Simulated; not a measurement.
# I_Cl (−1) in a 54-atom cell of SrCl2 (Fm-3m), part 2 of 2

Wanted: the geometry of I_Cl at charge −1 in SrCl2 (Fm-3m), and the states that it brings. We take a cell of 54 host atoms with 1 Cl taken out and 1 I put in.

Plane-wave PAW DFT, PBEsol; relaxation and single points of a defect supercell at fixed charge in a uniform background.

So far: The starting structure; Relaxing the atoms, PBEsol.

## 3. Levels and charges at this geometry

Level of this step: plane-wave PAW DFT, PBEsol; single point of a charged defect supercell on the structure relaxed with PBEsol.

The relaxed structure is kept and the sampling changed to a 2×2×2 shifted mesh. This run also reports how far each state near the gap is spread, and the spin density at the nuclei.

The sampling is now a 2×2×2 shifted mesh.

The input, qm1_M1.point/input.yaml:

```yaml
crystal:
  checkpoint: "../qm1_M1.relax.run"
  host: checkpoint
total_charge: -1
basis:
  ecutwfc: 420
  xc_grid: 2
hamiltonian:
  xc: pbesol
kpoints:
  mp_grid: { grid: [2, 2, 2], shift: [0.5, 0.5, 0.5] }
magnetization:
  spin_polarized: true
  initial_magnetization: 1
  spin_locking: { lock_magnetization: hard }
scf:
  occupations: { method: fermi_dirac, width: 0.01 }
  max_iter: 60
output:
  forces: true
  eigenvalues: true
  charged_corrections:
    epsilon: 3.02
    static_epsilon: 7.8
    defect_position: [0.625, 0.416667, 0.416667]
  eigenstates: { localisation: true }
  populations: true
  efg: {}
  band_densities: [{ bands: [v1, v1] }, { bands: [c1, c1] }]
  write_density: true
  write_potential: true
  volumetric_format: npy
checkpoint:
  read: "../qm1_M1.relax.run"
  write: "../qm1_M1.point.run"
  compress: false
  write_wavefunctions: false
  write_every: 100000
```

Started as:

```console
$ dft run input.yaml --threads 4 --pin off --max-ram 7536MiB --backend cpu --events-out ev --progress --plain --runs-dir out
```

Numbers of over 12 decimals in the logs are rounded to 6 here.

What it wrote:

```text
[...]
crystal.checkpoint: the structure is that of <dir>, a `relax` run, at its step 12: its result, under pbesol at a charge of -1 e; 54 atoms read, 0 with a starting moment; crystal.structure_sha256 for this input is
Sr, I: output.efg is read without spin–orbit coupling, which moves field gradients at and beside such atoms by some per cent and up to a factor of two; PAW files take it under magnetization.noncollinear and magnetization.spin_orbit
[...]
Crystal: 54 atoms, lattice volume = 1483.219 Å³
Basis set: ecut = 420 eV, 29085 PW (Γ), exchange–correlation on 144×200×200 points (8 copies of the dense FFT grid, shifted against one another)
Bands: 276, of which v1, the nominal top of the filled ones, is band 222 counted from 1 (221 counted from 0)
Symmetry: 1 space group operations
[...]
k-points: 4 of 8 (time reversal used)
[...]
Stability of the state it starts from, as read at its close in the collinear treatment: not read negative (Ritz values of 1 − χ₀K, real part plus size of imaginary part, from 1.1 to 2.0, by its mixing steps under no symmetry); [...]
Starting moments: Σ|m| = 1 μB on 54 of 54 sites; this step starts from the density that it was given
[...]
iter 1 solved again at ethr=2.37e-7 eV; its pass at ethr=3.10e-3 eV (dr2=1.05e-3 eV) is discarded
[...]
SCF iter   7: F=-107545.504270 eV  HF=-107545.504270 eV  |F-HF|=7.57e-9  |Δ(HF+E_count)|=   6.25e-8  Δρ=1.53e-7 (↑1.53e-7 ↓1.46e-7)  dr2=3.11e-9  dr2_m=1.44e-11  M=1.000 μB ∫|m|=1.044 μB  ethr=9.44e-12  ⟨swp⟩=9.4  Hψ=13487  notcnv=0
SCF 1 converged in 7 iterations: F = -107545.504270 eV  dr2 = 3.11e-9
[...]
SCF converged after 7 iterations
[...]
Magnetization: 1.0000 μB (222.0000 up, 221.0000 down)
Absolute magnetization: 1.0413 μB (∫|ρ↑−ρ↓|, with the PAW one-centre terms)
[...]
Per-site moments (μB) at R_I (Å): [(0.00297006, 1.201429), (0.014487, 1.185503), (0.000163279, 1.220724), [... 51 left out ...]
Free energy (F): -107545.504270 eV
[...]
Internal energy: -107545.504270 eV  (E = F + TS)
E sigma→0 (E₀):  -107545.504270 eV
Fermi energy:    8.678272 (↑ 8.708250, ↓ 6.405126) eV
[...]
--- Forces (eV/Å), atoms counted from 1 ---
  atom   1  Sr     0.00161113     0.01252945     0.00220459
  atom   2  Cl    -0.00577998     0.00879819    -0.00222449
  [... 2 atoms left out ...]
  atom   5  Cl     0.00896218     0.00937993    -0.00636563
  [... 5 atoms left out ...]
  atom  11  Cl    -0.01164100    -0.00015119    -0.00457977
  [... 1 atom left out ...]
  atom  13  Sr    -0.00656869    -0.00303568    -0.00377368
  atom  14  Cl    -0.00262484     0.00095232     0.00675233
  [... 17 atoms left out ...]
  atom  32  Cl     0.01196119     0.00936285    -0.00474181
  [... 5 atoms left out ...]
  atom  38  Cl    -0.01434594    -0.00685786    -0.00561629
  [... 1 atom left out ...]
  atom  40  Sr     0.00247365     0.00174095     0.00481755
  [... 1 atom left out ...]
  atom  42  I      0.00217332    -0.00693626    -0.00119758
  atom  43  Sr     0.00082852    -0.00623261    -0.00127778
  [... 5 atoms left out ...]
  atom  49  Sr     0.00319583     0.00788466    -0.00350823
  [... 5 atoms left out ...]
  max |Σ_I F_I| component: 8.70e-6 eV/Å
--- PAW observables at the nuclei: V_zz in 10²¹ V/m², potentials from the cell's mean, atoms counted from 1 ---
  [... 8 lines on atoms farther from the defect left out ...]
  atom   5  Cl V_zz =    -0.967938   η = 0.1761   by run symmetry: allowed
            electrostatic potential = -1775.377246 V   contact ρ = 24016.609959 e/Å³   contact ρ_s (e/Å³): all electrons +0.010013, valence +0.009744
  [... 10 lines on atoms farther from the defect left out ...]
  atom  11  Cl V_zz =    -1.018382   η = 0.3155   by run symmetry: allowed
[...]
atom  13  Sr V_zz =    -1.786099   η = 0.3223   by run symmetry: allowed
[...]
atom  14  Cl V_zz =    -0.885388   η = 0.3100   by run symmetry: allowed
[...]
atom  32  Cl V_zz =    -1.007433   η = 0.1790   by run symmetry: allowed
[...]
atom  38  Cl V_zz =    -0.941673   η = 0.2032   by run symmetry: allowed
[...]
atom  40  Sr V_zz =    -1.759647   η = 0.3213   by run symmetry: allowed
[...]
atom  42  I  V_zz =    -1.450254   η = 0.0661   by run symmetry: allowed
[...]
atom  43  Sr V_zz =    -1.506064   η = 0.2216   by run symmetry: allowed
[...]
atom  49  Sr V_zz =    +0.945154   η = 0.5626   by run symmetry: allowed
[...]
--- Charged-cell corrections in eV (Makov–Payne, q = -1.000 e, ε = 3.020 of the electrons, 7.800 with the ions) ---
[...]
E_corr1          = +0.586238  (monopole, q²α_M/2εL)
  F Makov-Payne    = n/a  (the rows are of the electrons' constant alone; dft place-levels tells what screens the charge)
[...]
--- Band table (eV; the first three rows and the last of 8) ---
[...]
[... further k-points left out ...]
--- Löwdin populations: 54 sites ---
  site symbol       q [e]    m [muB]
     0     Sr      8.3663     0.0015
     1     Cl      7.7022     0.0014
  [... 2 atoms left out ...]
     4     Cl      7.7226     0.0002
  [... 5 atoms left out ...]
    10     Cl      7.7093     0.0009
  [... 1 atom left out ...]
    12     Sr      8.3854     0.0273
    13     Cl      7.7204     0.0001
  [... 17 atoms left out ...]
    31     Cl      7.7218     0.0002
  [... 5 atoms left out ...]
    37     Cl      7.7102     0.0009
  [... 1 atom left out ...]
    39     Sr      8.3851     0.0268
  [... 1 atom left out ...]
    41      I     17.6352     0.0006
    42     Sr      8.3739     0.0004
  [... 5 atoms left out ...]
    48     Sr      8.3771     0.0044
  [... 5 atoms left out ...]
  spilling = 0.010536 (of n_electrons = 443.000000)
--- Band densities, each state counted as filled ---
  window                                       electrons  max residual (eV)  cut levels
  bands: [v1, v1]                    1.000000 + 1.000000             3.1e-4           0
  bands: [c1, c1]                    1.000000 + 1.000000             3.7e-4           0
```

It took 4.2 min on 4 threads of Arm Neoverse V2, shared host; peak memory 5.2 GiB; 16 min of CPU time.

Under PBEsol at a 2×2×2 shifted mesh the largest force component on this structure is 0.02 eV/Å.

From eigenstates.tsv, first k-point; energies on the run's zero. The participation number counts the atoms that a state is spread over, of 54; bands count from 0.

| spin | band | energy (eV) | occupation | participation | largest share on | share |
| --- | --- | --- | --- | --- | --- | --- |
| down | 215 | 3.244 | 1.00 | 16.8 | Cl5 | 0.10 |
| down | 216 | 3.283 | 1.00 | 28.4 | Cl29 | 0.08 |
| down | 217 | 3.299 | 1.00 | 33.3 | Cl30 | 0.05 |
| down | 218 | 3.872 | 1.00 | 3.4 | I42 | 0.52 |
| down | 219 | 3.885 | 1.00 | 3.5 | I42 | 0.51 |
| down | 220 | 3.929 | 1.00 | 3.3 | I42 | 0.54 |
| down | 221 | 8.970 | 0.00 | 52.9 | Sr13 | 0.03 |
| down | 222 | 9.055 | 0.00 | 26.6 | Sr13 | 0.08 |
| down | 223 | 9.111 | 0.00 | 40.7 | Sr43 | 0.05 |
| down | 224 | 9.178 | 0.00 | 41.8 | Sr40 | 0.05 |
| down | 225 | 9.204 | 0.00 | 38.0 | Sr49 | 0.07 |
| up | 216 | 3.280 | 1.00 | 28.3 | Cl29 | 0.08 |
| up | 217 | 3.297 | 1.00 | 33.2 | Cl30 | 0.05 |
| up | 218 | 3.868 | 1.00 | 3.4 | I42 | 0.52 |
| up | 219 | 3.882 | 1.00 | 3.5 | I42 | 0.51 |
| up | 220 | 3.924 | 1.00 | 3.3 | I42 | 0.53 |
| up | 221 | 8.478 | 1.00 | 17.6 | Sr13 | 0.10 |
| up | 222 | 8.981 | 0.00 | 51.1 | Sr13 | 0.03 |
| up | 223 | 9.095 | 0.00 | 41.2 | Sr49 | 0.05 |
| up | 224 | 9.154 | 0.00 | 40.2 | Sr40 | 0.06 |
| up | 225 | 9.184 | 0.00 | 38.9 | Sr49 | 0.07 |
| up | 226 | 9.219 | 0.00 | 44.1 | Sr43 | 0.05 |

Under PBEsol at the first k-point of a 2×2×2 shifted mesh, the highest filled state is spin up, spread over 18 of 54 atoms, and the lowest empty one, 0.49 eV above it, is spin down, spread over 53 of 54 atoms.

Löwdin populations of the atoms near the centre, and their excess over far atoms of the same element, which can also hold differences between inequivalent host sites (the log counts sites from 0):

| atom | distance from the centre (Å) | electrons | excess |
| --- | --- | --- | --- |
| I42 | 0.07 | 17.635 | - |
| Sr49 | 3.16 | 8.377 | 0.010 |
| Sr43 | 3.16 | 8.374 | 0.007 |
| Sr40 | 3.24 | 8.385 | 0.018 |
| Sr13 | 3.25 | 8.385 | 0.018 |
| Cl11 | 3.48 | 7.709 | -0.006 |
| Cl38 | 3.49 | 7.710 | -0.006 |
| Cl14 | 3.52 | 7.720 | 0.005 |

The atoms' spheres hold 0.28 of the 1 μB, none over 0.04 μB.

Isotropic hyperfine couplings from the contact spin densities (Fermi contact term with core polarisation, no dipolar part), the largest:

| atom | isotope | distance from the centre (Å) | contact spin density (e/Å³) | A (MHz) |
| --- | --- | --- | --- | --- |
| Sr49 | 87Sr | 3.16 | 0.836 | -24.1 |
| Sr10 | 87Sr | 5.76 | 0.796 | -22.9 |
| Sr31 | 87Sr | 7.47 | 0.583 | -16.8 |
| Sr16 | 87Sr | 5.76 | 0.454 | -13.1 |
| Sr52 | 87Sr | 5.72 | 0.368 | -10.6 |
| Cl15 | 35Cl | 4.88 | 0.159 | 10.4 |
| Cl2 | 35Cl | 6.10 | 0.152 | 9.9 |
| Cl39 | 35Cl | 4.93 | 0.144 | 9.4 |
| Cl12 | 35Cl | 4.93 | 0.143 | 9.3 |
| Sr1 | 87Sr | 8.96 | 0.317 | -9.1 |

Spin density in the bc plane at fractional x = 0.625, through the centre, with atoms of Cl and I within 0.45 Å of it.

Ten even steps from '0' (-0.26 × 1e-3 e/Å³) to '9' (6.23 × 1e-3 e/Å³), each cell a mean:
```
00000001234521222111111121023211000000000
00000001134773011111001111013432110000000
00000001112343100110000000001221110000000
00000000011111100000000000000001110000000
00000000000000000000000000000000000000000
00000000000000000000000000000000000000000
00000000000000000000000000000000000000000
00000000000000000000000000000000000000000
00000000000000000000000000000000000000000
00000000000000000000000000000000000000000
00000000000000000000000000011000000000000
00000000000000000000000000000000000000000
00000001111100000000000000000000000000000
00000001233220000000000000000000000010000
00000001246652100000011111110000000011100
00000000126984100000011222221100000011100
00000000001342100000001122332110000000000
00000000011111111110000111222110000000000
00010000011223322110000001111110000000000
00000000001111222110000000000000000000000
00000000011111233311000000000000000000000
00000000011111134342111100000000000000000
00000000001222124565211111000000000000000
00000000010123222333211221000000000000000
```
Columns run along b (14.7 Å), rows up along c (14.7 Å). Atoms in or near the plane, at fractional coordinates: Cl at (0.08, 0.08), Cl at (0.09, 0.42), Cl at (0.08, 0.75), Cl at (0.42, 0.08), I at (0.41, 0.42), Cl at (0.42, 0.75), Cl at (0.75, 0.08), Cl at (0.75, 0.42), Cl at (0.75, 0.75).

Valence density in the bc plane at fractional x = 0.625, through the centre, with atoms of Cl and I within 0.45 Å of it. It is the smooth field of the valence electrons, not physical close to the nuclei.

Ten steps, logarithmic in the rise over the least value, from '0' (0 e/Å³) to '9' (13 e/Å³), each cell a mean:
```
21001110000122210111110012321000111001233
21000000000011110000000001121000000000012
11000000000000100000000000000000000000000
22211000000001222100000000012211000000001
34543200000002345431000000124444210000001
35545421000001354454200000024544531000001
13455542100101235555310000012454543100000
11234432111221112343211112211134432111222
21001110001222100011100013332001111001233
21000000000011100000000001222100000000012
11000000000001110000000000011000000000000
12210000000012222110000000012211000000001
34543200000013456532000000124554210000001
34545431000012489974210000024544531000001
13455542100001358985321000012455543100100
11234432100111123444321111111134432111222
21001111000121101112110012221101111001233
21000000000112100000000000121100000000112
11000000000001100000000000001000000000000
12210000000001121100000000012211000000001
34543200000001344431000000124554210000001
35545421000001355454200000024544531000001
13555542000001245455310000012455543100000
11234432101121112444321112111134432111222
```
Columns run along b (14.7 Å), rows up along c (14.7 Å). Atoms in or near the plane, at fractional coordinates: Cl at (0.08, 0.08), Cl at (0.09, 0.42), Cl at (0.08, 0.75), Cl at (0.42, 0.08), I at (0.41, 0.42), Cl at (0.42, 0.75), Cl at (0.75, 0.08), Cl at (0.75, 0.42), Cl at (0.75, 0.75).

Electrostatic potential energy in the bc plane at fractional x = 0.625, through the centre, with atoms of Cl and I within 0.45 Å of it. With pseudopotentials it is smooth inside the atoms' cores, unlike the true potential.

Ten even steps from '0' (-41 eV) to '9' (10 eV), each cell a mean:
```
78999999998877789999999887778999999998766
78899999999988889999999998888899999999887
88999999999999999999999999999999999999999
99999999999999999999999999999999999999999
85347999999999843589999999997446999999999
84000589999999820016999999996100379999999
98410279998889973103899988998610058999899
89987789988778899877999887789987679998778
78999999998777889999999887678899999998776
78899999999888889999999998777899999999887
89999999999999999999999999988999999999999
99999999999999888999999999999999999999999
86457999999998556679999999996446999999999
84000489999998579976899999996000389999999
98410169999999867885699999998510158998889
89986689998889987666799988889987789988777
78999999998878899999999988778899999998766
78899999999888889999999998888899999999887
89999999999998899999999999999999999999999
99999999999999999999999999999999999999999
85457999999999865689999999997446999999999
83001599999999830026999999996100379999999
98410279999899972002899989998610058998889
89987789998878898766899887889987689998777
```
Columns run along b (14.7 Å; values clipped at the 3rd and 97th percentile), rows up along c (14.7 Å). Atoms in or near the plane, at fractional coordinates: Cl at (0.08, 0.08), Cl at (0.09, 0.42), Cl at (0.08, 0.75), Cl at (0.42, 0.08), I at (0.41, 0.42), Cl at (0.42, 0.75), Cl at (0.75, 0.08), Cl at (0.75, 0.42), Cl at (0.75, 0.75).

From the caveats of place-levels on the PBEsol run of this state at a 2×2×2 shifted mesh, each cut to its opening words:

- charge −1 (1 μB): it parts from the run at its places by a charge that spreads by about 1.4 Å along one vector (1.4 Å or more is wide), by its potential at epsilon 3.02, taken [...]
- charge −1 (1 μB): its alignment with the host at atomic sites is doubtful: the mean over the far sites moves by -0.1003 eV from their farther parts to their nearer, more than [...]
- charge −1 (1 μB): its displacements don't fall off away from the defect: farther atoms stand 0.067 Å off the host's places

## 4. Results

* charge: −1
* total moment: 1.00 μB, locked in the input
* energy gained in the first finished relaxation of this state as set up: 0.79 eV, from the randomly displaced start
* largest displacement from the ideal sites: 0.31 Å
* neighbours of I42: Sr 3.18, Sr 3.21, Sr 3.21, Sr 3.22, Cl 3.49, Cl 3.51, Cl 3.51, Cl 3.53, Cl 3.53 Å
* move of I42 off its site: 0.08 Å
* highest filled state at the first k-point: spin up, spread over 18 of 54 atoms
* lowest empty state at the first k-point: 0.49 eV above it, spin down, spread over 53 of 54 atoms

What this shows: At charge −1 the cell relaxes by 0.79 eV from its start (a figure that depends in part on that start) in its first finished relaxation; after the last one (PBEsol) atoms stand up to 0.31 Å from the ideal sites; at the first k-point the highest filled state is spread over 18 of 54 atoms and the lowest empty one lies 0.49 eV above it. place-levels (PBEsol) holds charge −1 at 1 μB, and puts (0/−1) at 5.56 eV above the valence top, with a gap of 5.25 eV. The energy fell by 0.789 eV from the randomly displaced start; against the sites as typed, Sr13 ends farthest off, by 0.31 Å, once the mean shift is taken out. Against a neutral run at the same places, place-levels reads the difference in charge as wide (1.43 Å where it is widest against the cell, wide from 1.38 Å); the carrier so read can be that of either run. Under PBEsol the spin or a carrier reads as spread out; as far as it is, those hyperfine couplings shrink as the cell grows and aren't those of a centre alone. What this leaves open: PBEsol makes the gap too small and tends to spread out bound carriers; spin–orbit coupling, which can matter with heavy atoms, is left out.

[Logs are printed without paths, hosts, clocks, repeated set-up lines and the standing remarks that a program may print on its own settings, such as how far it seeks lower states.]

[Hosts, paths, dates, database ids (printed as entryN), source tags and the programs' standing remarks are cut or masked in the printed files.]

[A defect's name tells the site on which it was built; relaxed atoms can leave that site.]

[For some hosts the program warned that the k-mesh of the response run may be too coarse for force constants and the static dielectric constant; such warnings are not shown here.]
